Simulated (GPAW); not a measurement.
**Quasiparticle gap of NiO2 (P-3m1) in GPAW**

Aim: the G0W0 gap of NiO2 (P-3m1) on LDA, step by step.

Calculated with GPAW 26.7.0; LDA and many-body steps on it, plane waves.

Most raw output is cut from this account.

## 1. Starting point

It takes space group P-3m1 (No. 164, trigonal). The conventional cell has a = 2.799 Å, b = 2.799 Å, c = 4.618 Å, α = 90.00°, β = 90.00°, γ = 120.00°. Ni has 6 O at 1.88 Å nearest. O has 3 Ni at 1.88 Å nearest. Farther neighbours and most contacts between anions are not listed.

As a file:

```cif
data_structure
_symmetry_space_group_name_H-M 'P 1'
_symmetry_Int_Tables_number 1
_cell_length_a 2.7988
_cell_length_b 2.7988
_cell_length_c 4.6183
_cell_angle_alpha 90.000
_cell_angle_beta 90.000
_cell_angle_gamma 120.000
_cell_volume 31.33
loop_
_atom_site_label
_atom_site_type_symbol
_atom_site_fract_x
_atom_site_fract_y
_atom_site_fract_z
_atom_site_occupancy
Ni1 Ni 0.00000 0.00000 0.50000 1
O2 O 0.66667 0.33333 0.70604 1
O3 O 0.33333 0.66667 0.29396 1
```

The cell and positions are those that the Materials Project relaxed with its own functionals (PBE, PBE+U or r2SCAN), kept fixed.

## 2. Ground state

This step: GPAW 26.7.0; DFT, LDA, plane waves, PAW.

The ground-state density comes first.

Contents of run.py:

```python
import json
import numpy as np
from gpaw.mpi import world
from ase import Atoms
from gpaw import GPAW, PW, FermiDirac

atoms = Atoms(['Ni', 'O', 'O'],
    cell=[[2.7987818650, 0.0000000000, 0.0000000000],
      [-1.3993909325, 2.4238161948, 0.0000000000],
      [0.0000000000, 0.0000000000, 4.6182730000]],
    scaled_positions=[[0.0000000000, 0.0000000000, 0.5000000000],
      [0.6666666667, 0.3333333333, 0.7060390000],
      [0.3333333333, 0.6666666667, 0.2939610000]],
    pbc=(True, True, True))
calc = GPAW(mode=PW(600),
    xc='LDA',
    kpts={'size': (9, 9, 6), 'gamma': True},
    occupations=FermiDirac(0.001),
    nbands=-7,
    convergence={'density': 1e-6, 'bands': -3},
    maxiter=100,
    txt='gs.txt')
atoms.calc = calc
res = {'energy': atoms.get_potential_energy()}
kpts = calc.get_ibz_k_points()
res['kpts'] = kpts
res['eigenvalues'] = [calc.get_eigenvalues(kpt=k) for k in range(len(kpts))]
res['n_electrons'] = calc.get_number_of_electrons()
calc.write('gs.gpw')

if world.rank == 0:
    with open('result.json', 'w') as f:
        json.dump(res, f, default=lambda x: x.tolist())
```

Command:

```
> mpirun -n 4 gpaw python run.py
```

Wall time 7.4 s (4 MPI ranks of Arm Neoverse V2, shared host); peak memory 0.64 GiB; 29 s of CPU time.

This step gave:

- total energy: -22.23 eV
- gap: 0.9559 eV
- k of the valence top: 0.1111, 0, 0.5
- k of the conduction bottom: 0.3333, 0, 0.3333
- least direct gap: 1.120 eV

The gap is indirect, with the least direct gap 0.16 eV higher.

## 3. Bands along the symmetry lines

Levels along a band path, at the cheap level, show where the edges lie and whether the meshes to come will hold them.

Contents of run.py:

```python
import json
import numpy as np
from gpaw.mpi import world
from gpaw import GPAW

path = [[0.000000, 0.000000, 0.000000],
    [0.062500, 0.000000, 0.000000],
    [0.125000, 0.000000, 0.000000],
    [0.187500, 0.000000, 0.000000],
    [0.250000, 0.000000, 0.000000],
    [0.312500, 0.000000, 0.000000],
    [0.375000, 0.000000, 0.000000],
    [0.437500, 0.000000, 0.000000],
    [0.500000, 0.000000, 0.000000],
    [0.479167, 0.041667, 0.000000],
    [0.458333, 0.083333, 0.000000],
    [0.437500, 0.125000, 0.000000],
    [0.416667, 0.166667, 0.000000],
    [0.395833, 0.208333, 0.000000],
    [0.375000, 0.250000, 0.000000],
    [0.354167, 0.291667, 0.000000],
    [0.333333, 0.333333, 0.000000],
    [0.291667, 0.291667, 0.000000],
    [0.250000, 0.250000, 0.000000],
    [0.208333, 0.208333, 0.000000],
    [0.166667, 0.166667, 0.000000],
    [0.125000, 0.125000, 0.000000],
    [0.083333, 0.083333, 0.000000],
    [0.041667, 0.041667, 0.000000],
    [0.000000, 0.000000, 0.000000],
    [0.000000, 0.000000, 0.062500],
    [0.000000, 0.000000, 0.125000],
    [0.000000, 0.000000, 0.187500],
    [0.000000, 0.000000, 0.250000],
    [0.000000, 0.000000, 0.312500],
    [0.000000, 0.000000, 0.375000],
    [0.000000, 0.000000, 0.437500],
    [0.000000, 0.000000, 0.500000],
    [0.062500, 0.000000, 0.500000],
    [0.125000, 0.000000, 0.500000],
    [0.187500, 0.000000, 0.500000],
    [0.250000, 0.000000, 0.500000],
    [0.312500, 0.000000, 0.500000],
    [0.375000, 0.000000, 0.500000],
    [0.437500, 0.000000, 0.500000],
    [0.500000, 0.000000, 0.500000],
    [0.479167, 0.041667, 0.500000],
    [0.458333, 0.083333, 0.500000],
    [0.437500, 0.125000, 0.500000],
    [0.416667, 0.166667, 0.500000],
    [0.395833, 0.208333, 0.500000],
    [0.375000, 0.250000, 0.500000],
    [0.354167, 0.291667, 0.500000],
    [0.333333, 0.333333, 0.500000],
    [0.291667, 0.291667, 0.500000],
    [0.250000, 0.250000, 0.500000],
    [0.208333, 0.208333, 0.500000],
    [0.166667, 0.166667, 0.500000],
    [0.125000, 0.125000, 0.500000],
    [0.083333, 0.083333, 0.500000],
    [0.041667, 0.041667, 0.500000],
    [0.000000, 0.000000, 0.500000],
    [0.500000, 0.000000, 0.500000],
    [0.500000, 0.000000, 0.437500],
    [0.500000, 0.000000, 0.375000],
    [0.500000, 0.000000, 0.312500],
    [0.500000, 0.000000, 0.250000],
    [0.500000, 0.000000, 0.187500],
    [0.500000, 0.000000, 0.125000],
    [0.500000, 0.000000, 0.062500],
    [0.500000, 0.000000, 0.000000],
    [0.333333, 0.333333, 0.500000],
    [0.333333, 0.333333, 0.437500],
    [0.333333, 0.333333, 0.375000],
    [0.333333, 0.333333, 0.312500],
    [0.333333, 0.333333, 0.250000],
    [0.333333, 0.333333, 0.187500],
    [0.333333, 0.333333, 0.125000],
    [0.333333, 0.333333, 0.062500],
    [0.333333, 0.333333, 0.000000]]
calc = GPAW('gs.gpw').fixed_density(kpts=path,
    symmetry='off',
    nbands=24,
    convergence={'bands': 20},
    txt='bands.txt')
res = {}
kpts = calc.get_ibz_k_points()
res['kpts'] = kpts
res['eigenvalues'] = [calc.get_eigenvalues(kpt=k) for k in range(len(kpts))]
res['n_electrons'] = calc.get_number_of_electrons()

if world.rank == 0:
    with open('result.json', 'w') as f:
        json.dump(res, f, default=lambda x: x.tolist())
```

Command:

```
> mpirun -n 4 gpaw python run.py
```

Wall time 6.4 s (4 MPI ranks); peak memory 0.69 GiB; 25 s of CPU time.

This step gave:

```
gap                        : 1.007 eV
k of the valence top       : 0.125, 0, 0.5
k of the conduction bottom : 0.25, 0, 0.5
least direct gap           : 1.299 eV
```

The gap is 1.007 eV, +0.051 eV from the run before at this level.

The electronic bands at the labelled points (eV, zero at the top of the highest filled band):

| point | band 11 | band 12 | band 13 | band 14 | band 15 | band 16 | band 17 | band 18 |
| --- | --- | --- | --- | --- | --- | --- | --- | --- |
| Γ | -1.19 | -1.19 | -0.87 | -0.43 | 2.16 | 2.16 | 7.37 | 10.74 |
| halfway | -1.57 | -0.88 | -0.77 | -0.48 | 1.19 | 1.95 | 9.60 | 13.01 |
| M | -2.32 | -1.73 | -1.68 | -1.03 | 1.53 | 2.11 | 12.11 | 12.98 |
| halfway | -2.56 | -1.69 | -1.30 | -0.67 | 1.42 | 1.60 | 13.03 | 13.26 |
| K | -2.87 | -1.82 | -0.74 | -0.74 | 1.25 | 1.25 | 13.55 | 14.49 |
| halfway | -1.50 | -1.34 | -0.68 | -0.31 | 1.40 | 1.50 | 10.21 | 13.74 |
| Γ | -1.19 | -1.19 | -0.87 | -0.43 | 2.16 | 2.16 | 7.37 | 10.74 |
| halfway | -1.58 | -1.21 | -1.21 | -0.19 | 2.18 | 2.18 | 8.08 | 10.53 |
| A | -2.15 | -1.23 | -1.23 | -0.11 | 2.20 | 2.20 | 9.52 | 9.56 |
| halfway | -1.52 | -1.14 | -0.85 | -0.32 | 1.01 | 1.92 | 10.67 | 11.50 |
| L | -1.73 | -1.71 | -1.68 | -1.11 | 1.53 | 2.02 | 11.34 | 12.50 |
| halfway | -2.36 | -1.70 | -1.18 | -0.82 | 1.57 | 1.70 | 12.15 | 13.27 |
| H | -3.15 | -1.80 | -0.85 | -0.84 | 1.55 | 1.55 | 13.16 | 14.41 |
| halfway | -1.48 | -1.31 | -0.65 | -0.48 | 1.08 | 1.67 | 11.02 | 12.02 |
| A | -2.15 | -1.23 | -1.23 | -0.11 | 2.20 | 2.20 | 9.52 | 9.56 |
| jump to L | -1.73 | -1.71 | -1.68 | -1.11 | 1.53 | 2.02 | 11.34 | 12.50 |
| halfway | -2.03 | -1.73 | -1.67 | -1.06 | 1.54 | 2.06 | 11.62 | 12.74 |
| M | -2.32 | -1.73 | -1.68 | -1.03 | 1.53 | 2.11 | 12.11 | 12.98 |
| jump to H | -3.15 | -1.80 | -0.85 | -0.84 | 1.55 | 1.55 | 13.16 | 14.41 |
| halfway | -3.00 | -1.81 | -0.80 | -0.79 | 1.40 | 1.40 | 13.36 | 14.53 |
| K | -2.87 | -1.82 | -0.74 | -0.74 | 1.25 | 1.25 | 13.55 | 14.49 |

## 4. Empty states on the mesh, 6×6×4 mesh, 60 bands

The sums over transitions need many empty states on a uniform mesh; this step solves for them.

Contents of run.py:

```python
import json
import numpy as np
from gpaw.mpi import world
from gpaw import GPAW

calc = GPAW('gs.gpw').fixed_density(kpts={'size': (6, 6, 4), 'gamma': True},
    nbands=70,
    convergence={'bands': 60},
    txt='nscf.txt')
calc.write('full.gpw', mode='all')
res = {}
kpts = calc.get_ibz_k_points()
res['kpts'] = kpts
res['eigenvalues'] = [calc.get_eigenvalues(kpt=k) for k in range(len(kpts))]
res['n_electrons'] = calc.get_number_of_electrons()

if world.rank == 0:
    with open('result.json', 'w') as f:
        json.dump(res, f, default=lambda x: x.tolist())
```

Command:

```
> mpirun -n 4 gpaw python run.py
```

It took 9.3 s on 4 MPI ranks; peak memory 0.69 GiB.

This step gave:

```yaml
gap: 0.9972 eV
k_of_the_valence_top: 0.1667, 0, 0.5
k_of_the_conduction_bottom: 0.3333, 0, 0.25
least_direct_gap: 1.412 eV
k_points_computed: 24
lowest_point_of_the_top_converged_band_above_the_valence_top: 64.8519 eV
```

On this mesh the gap is 0.997 eV. The earlier step found 0.956 eV, so this mesh misses an edge.

## 5. Screening and self-energy, 6×6×4 mesh, 50 bands, screening to 80 eV

G0W0 replaces the xc potential by the self-energy, built once from these orbitals. Only a window of levels is corrected, while the sums run over the empty bands that the input names.

This step: G0W0 on LDA, plane waves, PAW.

Contents of run.py:

```python
import json
import numpy as np
from gpaw.mpi import world
from gpaw.response.g0w0 import G0W0

gw = G0W0('full.gpw',
    filename='gw',
    kpts=[0, 6, 12],
    bands=(12, 16),
    ecut=80,
    nbands=50,
    integrate_gamma='WS',
    ppa=True)
gw.calculate()
res = {mode: {k: v for k, v in r.items() if k != 'sigma_eskwn'}
       for mode, r in gw.all_results.items()}

if world.rank == 0:
    with open('result.json', 'w') as f:
        json.dump(res, f, default=lambda x: x.tolist())
```

Command:

```
> mpirun -n 4 gpaw python run.py
```

It took 32 s on 4 MPI ranks; peak memory 1.1 GiB.

This step gave:

```
G0W0 gap on the points computed              : 2.145 eV
least direct G0W0 gap on the computed points : 2.567 eV
Z at the valence top                         : 0.7043
Z at the conduction bottom                   : 0.7164
starting gap on the mesh                     : 0.9972 eV
k of the valence top                         : 0.1667, 0, 0.5
k of the conduction bottom                   : 0.3333, 0, 0.25
```

The gap on the mesh goes from 1.00 eV to 2.15 eV, a correction of +1.15 eV. The start differs from the 0.96 eV found before because the two sample other k points.

Limits: finite bands, cutoff and mesh; no spin polarisation; d states lean on the start; coarse k mesh. v1 is the top filled band, c1 the lowest empty one. Levels before and after the correction, in eV, zero at the valence-band top of each column:

|  | conduction bottom | valence top |
| --- | --- | --- |
| Kohn-Sham | 1.00 | 0.00 |
| G0W0 | 2.15 | 0.00 |

|  | level | energy (eV) |
| --- | --- | --- |
| Kohn-Sham | (0.167 0 0.5) v2 | -0.814 |
| Kohn-Sham | (0.167 0 0.5) v1 | 0.000 |
| Kohn-Sham | (0.167 0 0.5) c1 | 1.412 |
| Kohn-Sham | (0.167 0 0.5) c2 | 2.038 |
| Kohn-Sham | (0.333 0 0.25) v2 | -1.103 |
| Kohn-Sham | (0.333 0 0.25) v1 | -0.465 |
| Kohn-Sham | (0.333 0 0.25) c1 | 0.997 |
| Kohn-Sham | (0.333 0 0.25) c2 | 1.977 |
| G0W0 | (0.167 0 0.5) v2 | -0.753 |
| G0W0 | (0.167 0 0.5) v1 | 0.000 |
| G0W0 | (0.167 0 0.5) c1 | 2.567 |
| G0W0 | (0.167 0 0.5) c2 | 3.282 |
| G0W0 | (0.333 0 0.25) v2 | -1.099 |
| G0W0 | (0.333 0 0.25) v1 | -0.453 |
| G0W0 | (0.333 0 0.25) c1 | 2.145 |
| G0W0 | (0.333 0 0.25) c2 | 3.223 |

## 6. Where the time went

Times are wall times on 4 MPI ranks of Arm Neoverse V2, shared host, good to a factor of about two.

| step | time | share | memory (GiB) |
| --- | --- | --- | --- |
| ground state | 7.4 s | 13 % | 0.64 |
| bands along the symmetry lines | 6.4 s | 12 % | 0.69 |
| empty states on the mesh | 9.3 s | 17 % | 0.69 |
| screening and self-energy | 32 s | 58 % | 1.1 |

## 7. Results

```
LDA gap                              : 0.96 eV, indirect
G0W0 gap on the mesh                 : 2.15 eV
G0W0 gap over the zone (rigid shift) : 2.10 eV
GW settings                          : 6×6×4 mesh, 50 bands, screening to 80 eV, Godby-Needs plasmon pole
known limits                         : not at the basis limit; no spin polarisation; d states lean on the start; coarse k mesh
```

What this shows: G0W0 moves the gap on the mesh from 1.00 eV to 2.15 eV (+1.15 eV), with Z of 0.70 and 0.72 at the edges. The mesh misses the band edges by 0.04 eV in all; a rigid shift gives 2.10 eV for the zone. Only 3 of the mesh's irreducible points were corrected, so a valley elsewhere could overtake. The dearest step here is «screening and self-energy». Bands and cutoff are finite, so the gap is not at the basis limit. The miss can reach some tenths of an eV and take either sign; the mesh is an error of its own. These stock PAW sets were not made for GW. In the G0W0 run levels were corrected at 3 k points alone, so a gap called «on the mesh» is the least over those, and an edge elsewhere would be missed. The 6×6×4 mesh is coarse for this cell, which bears on the long-range parts of exchange and screening. The runs have no spin polarisation. For a closed low-spin shell that is the natural state; where a d or f shell is open it is a constraint, and the gap is then not the crystal's own. With d states at the gap, one-shot GW leans hard on its start.

[Paths, hosts, dates, memory and timing lines, banners, echoed tables and standing remarks are left out of the program output.]

[Logs are printed without paths, hosts, clocks, repeated set-up lines and the standing remarks that a program may print on its own settings, such as how far it seeks lower states.]

[Runs of the session that timed out or met a known fault of the program may be left out.]

[Hosts, paths, dates, database ids (printed as entryN), source tags and the programs' standing remarks are cut or masked in the printed files.]
